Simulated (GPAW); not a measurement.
# PbS (Galena): optical spectrum from first principles, part 2 of 2

Wanted: where PbS (Galena) starts to absorb, how strongly, and its refractive index. The cell comes from an older database entry, whose edges can differ from later determinations, mostly by under a per cent.

GPAW 26.7.0; DFT, PBE, plane-wave PAW (GPAW data sets), scalar-relativistic, RPA, optical limit.

So far. Step 2 (Ground state): There is a gap, 0.93 eV on this mesh (points off the mesh can give less), so no carriers' term is needed.

The database entry behind the starting cell differs from later determinations by our own check (about 0.1 % short), so it need not match the best structure at ambient conditions.

## 4. Dielectric function, RPA

Transitions between filled and empty bands, summed over the zone, give the optical response, so mesh, band count and broadening shape it.

The induced potential is part of this response.

This step: DFT, PBE, plane-wave PAW (GPAW data sets), scalar-relativistic, RPA, optical limit (GPAW 26.7.0).

The input, df.py:

```python
from gpaw.response.df import DielectricFunction

df = DielectricFunction('full.gpw', frequencies={'type': 'nonlinear', 'domega0': 0.03, 'omega2': 8},
                        ecut=50,
                        eta=0.15,
                        nbands=36,
                        txt='df.txt')
for direction in ['x']:
    df.get_dielectric_function(xc='RPA', direction=direction, filename=f'df_{direction}.csv')
```

Started as:

```bash
OMP_NUM_THREADS=1 python df.py
```

Output:

```text
Using integrator: PointIntegrator
NonLinearFrequencyDescriptor(from 0.000 to 49.845 eV, 465 points)
Nonperiodic BCs:  [False False False]
Using integrator: PointIntegrator
NonLinearFrequencyDescriptor(from 0.000 to 49.845 eV, 465 points)
Nonperiodic BCs:  [False False False]

Calculating chi0 body with:
    Ground state adapter containing:
    Number of spins: 1
    Number of kpoints: 1000
    Number of irreducible kpoints: 47
    Number of completely occupied states: 10
    Number of partially occupied states: 10

    Linear response parametrization:
    q_c: [0.0, 0.0, 0.0]
    Number of frequency points: 465
    Planewave cutoff: 50.0
    Number of bands: 36
    Number of planewaves: 51
    Broadening (eta): 0.15

Integrating chi0 body.

Symmetries of q_c:
    Direct symmetries (Uq -> q): 48
    Indirect symmetries (TUq -> q): 0
In total 48 allowed symmetries.

47 groups of equivalent kpoints. 95.3% reduction.

Integral kind: spectral function

Calculating chi0 optical extensions with:
    Ground state adapter containing:
    Number of spins: 1
    Number of kpoints: 1000
    Number of irreducible kpoints: 47
    Number of completely occupied states: 10
    Number of partially occupied states: 10

    Linear response parametrization:
    Number of frequency points: 465
    Planewave cutoff: 50.0
    Number of bands: 36
    Number of planewaves: 51
    Broadening (eta): 0.15
Integrating chi0 head and wings.

Symmetries of q_c:
    Direct symmetries (Uq -> q): 48
    Indirect symmetries (TUq -> q): 0
In total 48 allowed symmetries.

47 groups of equivalent kpoints. 95.3% reduction.

Integral kind: spectral function wings
```

It took 8.6 s on 1 thread of Arm Neoverse V2, shared host; peak memory 0.3 GiB.

Numbers from this step:

* electronic dielectric constant ε∞, mean over x, y and z (by symmetry where fewer were run): 20.36

Some rows of df_x.csv (energy; Re and Im without local fields; Re and Im with them):

```text
0.000000, 21.800654, 0.000000, 20.354964, 0.000000
0.429336, 15.640265, 3.945270, 14.250468, 3.898651
0.878195, 18.646889, 1.592171, 17.088595, 1.497874
1.347938, 18.801141, 5.815582, 17.141663, 5.507843
1.840057, 22.083902, 9.519530, 20.089873, 8.789008
2.356191, 23.763738, 16.936715, 21.284653, 15.054814
2.898142, 0.577692, 30.118217, 1.377269, 28.264814
3.467895, 0.645425, 16.435000, 0.292645, 14.939355
4.067647, -11.937342, 14.766079, -10.783361, 15.028753
4.699832, -4.962487, 5.880283, -4.979901, 5.368755
5.367152, -3.552825, 4.660684, -3.563035, 4.410104
6.072622, -2.350424, 3.175099, -2.555150, 2.931983
6.819608, -0.868295, 2.957146, -1.221292, 2.463728
7.611886, -0.809339, 2.840329, -1.084800, 2.225192
8.453705, -0.409799, 3.688337, -0.286313, 2.448182
9.349861, -0.989226, 2.832239, -0.628461, 1.927784
10.305790, -0.883481, 2.214543, -0.395113, 1.462971
11.327680, -1.226324, 1.719243, -0.412363, 1.478477
12.422601, -1.027908, 1.290663, -0.219533, 1.292022
13.598673, -0.622007, 0.688128, -0.394027, 0.841324
```

The Im ε, E ∥ x has structure finer than the step of the table below, so its rows give means over 0.5 eV, whole bins alone (the curve runs from 0 to 14.0 eV). Peaks (eV: height): 0.30: 5.93, 2.78: 32.0, 3.89: 20.2.

Sum at mesh points, not converged in k; values under the direct gap are tails of Lorentzian lines. Table of Im ε, E ∥ x by photon energy; means over each step:

photon energy (eV), Im ε, E ∥ x and a bar:
```
      0.5        3.2 ###
      1.0        2.7 ##
      1.5        5.8 ######
      2.0       11.1 #############
      2.5       22.1 ###########################
      3.0       24.8 ##############################
      3.5       15.1 ##################
      4.0       15.9 ###################
      4.5        6.5 #######
      5.0        5.0 #####
      5.5        4.2 ####
      6.0        3.2 ###
      6.5        2.5 ##
      7.0        2.6 ##
      7.5        2.4 ##
      8.0        1.9 #
      8.5        2.4 ##
      9.0        2.1 ##
      9.5        1.9 #
     10.0        1.7 #
     10.5        1.6 #
     11.0        1.4 #
     11.5        1.3 #
     12.0        1.3 
     12.5        1.3 #
     13.0        1.3 #
     13.5        0.9
```

Sum at mesh points, not converged in k. The reflectivity at normal incidence, E ∥ x by photon energy; read off at these points:

photon energy (eV), reflectivity at normal incidence, E ∥ x (%) and a bar from the least value:
```
     0.00       40.6 ##############
     0.50       34.3 ##########
     1.00       38.7 ############
     1.50       39.9 #############
     2.00       44.4 ################
     2.50       51.4 ####################
     3.00       58.4 ########################
     3.10       59.1 ########################
     3.50       48.9 ##################
     4.00       63.3 ###########################
     4.16       68.3 ##############################
     4.50       63.4 ###########################
     5.00       49.5 ###################
     5.50       50.3 ###################
     6.00       50.7 ####################
     6.50       41.9 ##############
     7.00       32.8 #########
     7.44       36.6 ###########
     7.50       36.5 ###########
     8.00       29.6 #######
     8.50       25.4 ####
     9.00       28.7 ######
     9.50       27.5 ######
     9.89       30.8 ########
    10.00       30.2 #######
    10.50       23.7 ###
    11.00       23.1 ###
    11.50       27.6 ######
    12.00       17.9 
    12.50       21.5 ##
    13.00       25.2 ####
    13.25       34.8 ##########
    13.50       30.8 ########
```

Sum at mesh points, not converged in k; values under the direct gap are tails of Lorentzian lines. The Im ε, E ∥ x by photon energy; read off at these points:

```csv
photon energy (eV),without local fields,with local fields
0.000,0,0
0.250,5.09,4.99
0.305,6.02,5.93
0.500,2.66,2.62
0.750,1.40,1.34
1.000,2.22,2.08
1.250,6.28,5.92
1.500,5.09,4.72
1.750,8.62,7.97
2.000,11.3,10.4
2.250,16.0,14.5
2.500,25.0,21.9
2.750,35.1,31.9
3.000,26.7,25.3
3.250,16.5,15.6
3.500,16.7,15.1
3.750,19.8,17.3
3.850,22.0,19.9
4.000,18.3,18.0
4.250,8.68,8.62
4.500,6.55,6.27
4.750,5.68,5.19
5.000,5.59,4.95
5.250,5.30,5.02
5.500,4.37,4.01
5.750,4.37,4.01
6.000,3.34,3.12
6.250,3.01,2.69
6.500,2.86,2.48
6.750,3.00,2.51
7.000,3.11,2.48
7.250,3.46,2.75
7.500,2.93,2.36
7.750,2.71,2.07
8.000,2.64,1.84
8.250,3.30,2.08
8.500,3.71,2.49
8.750,3.15,2.29
9.000,2.99,2.08
9.250,2.90,2.01
9.500,2.80,1.87
9.750,2.63,1.95
10.000,2.19,1.62
10.250,2.17,1.46
10.500,2.30,1.62
10.750,1.81,1.49
11.000,1.85,1.25
11.250,1.90,1.53
11.500,1.45,1.24
11.750,1.46,1.09
12.000,1.65,1.25
12.250,1.42,1.39
12.500,1.26,1.27
12.750,1.04,1.29
13.000,0.886,1.48
13.250,0.702,0.977
13.500,0.692,0.854
13.750,0.654,0.791
```

The loss function −Im 1/ε at q → 0, E ∥ x has structure finer than the step of the table below, so its rows give means over 0.5 eV, whole bins alone (the curve runs from 0 to 14.0 eV). Peaks (eV: height): 8.15: 0.533, 11.03: 0.766, 11.71: 0.898.

Sum at mesh points, not converged in k; values under the direct gap are tails of Lorentzian lines. Table of loss function −Im 1/ε at q → 0, E ∥ x by energy loss; means over each step:

```csv
energy loss (eV),"loss function −Im 1/ε at q → 0, E ∥ x"
0.5,0.0123
1.0,0.00759
1.5,0.0150
2.0,0.0200
2.5,0.0238
3.0,0.0407
3.5,0.0661
4.0,0.0484
4.5,0.0789
5.0,0.131
5.5,0.154
6.0,0.186
6.5,0.279
7.0,0.337
7.5,0.341
8.0,0.473
8.5,0.405
9.0,0.434
9.5,0.479
10.0,0.533
10.5,0.596
11.0,0.693
11.5,0.738
12.0,0.801
12.5,0.749
13.0,0.676
13.5,0.919
```

From ε follow the optical constants at some laser and lamp lines:

```csv
wavelength (nm),n,k,R (%),1/α
1550,4.06,0.167,36.6,738 nm
1064,4.44,0.495,40.4,171 nm
532,4.79,1.526,46.6,28 nm
450,4.66,3.426,57.4,10 nm
405,3.21,3.675,58.9,8.8 nm
365,2.63,2.686,48.4,11 nm
193,0.81,1.565,43.4,9.8 nm
```

Below the direct gap, k and the depth come from the tails of the Lorentzian lines, not from transitions.

## 5. Results

| Property | Result |
| --- | --- |
| electronic dielectric constant ε∞, mean over x, y and z (by symmetry where fewer were run) (RPA) | 20.4 |

**Reading.** At this level (PBE, RPA) PbS has ε∞ = 20.4 and n = 4.06 at 1550 nm. On the mesh the gap is 0.31 eV and the least direct gap 0.31 eV. Local fields change the static value along x from 21.80 to 20.36 (-7 %). Excitons and phonon-assisted transitions are missing; PBE gaps are as a rule too small, which pulls the onset down and ε∞ up, while the missing spin-orbit coupling works the other way with such heavy atoms. Spin-orbit coupling is left out although heavy atoms are present. The sum runs over mesh points 0.18 Å⁻¹ apart with no interpolation, so peaks are partly noise of the mesh; over so small a direct gap single mesh points weigh heavily, so ε∞, n and their changes from run to run can be far off. Besides steps told in other documents, this task had 6 runs with a known fault of program or setting; those not told in a step above aren't shown.

[Machine, clock and banner lines and Python warnings are left out of the logs.]

[Logs are printed without paths, hosts, clocks, repeated set-up lines and the standing remarks that a program may print on its own settings, such as how far it seeks lower states.]

[Hosts, paths, dates, database ids (printed as entryN), source tags and the programs' standing remarks are cut or masked in the printed files.]
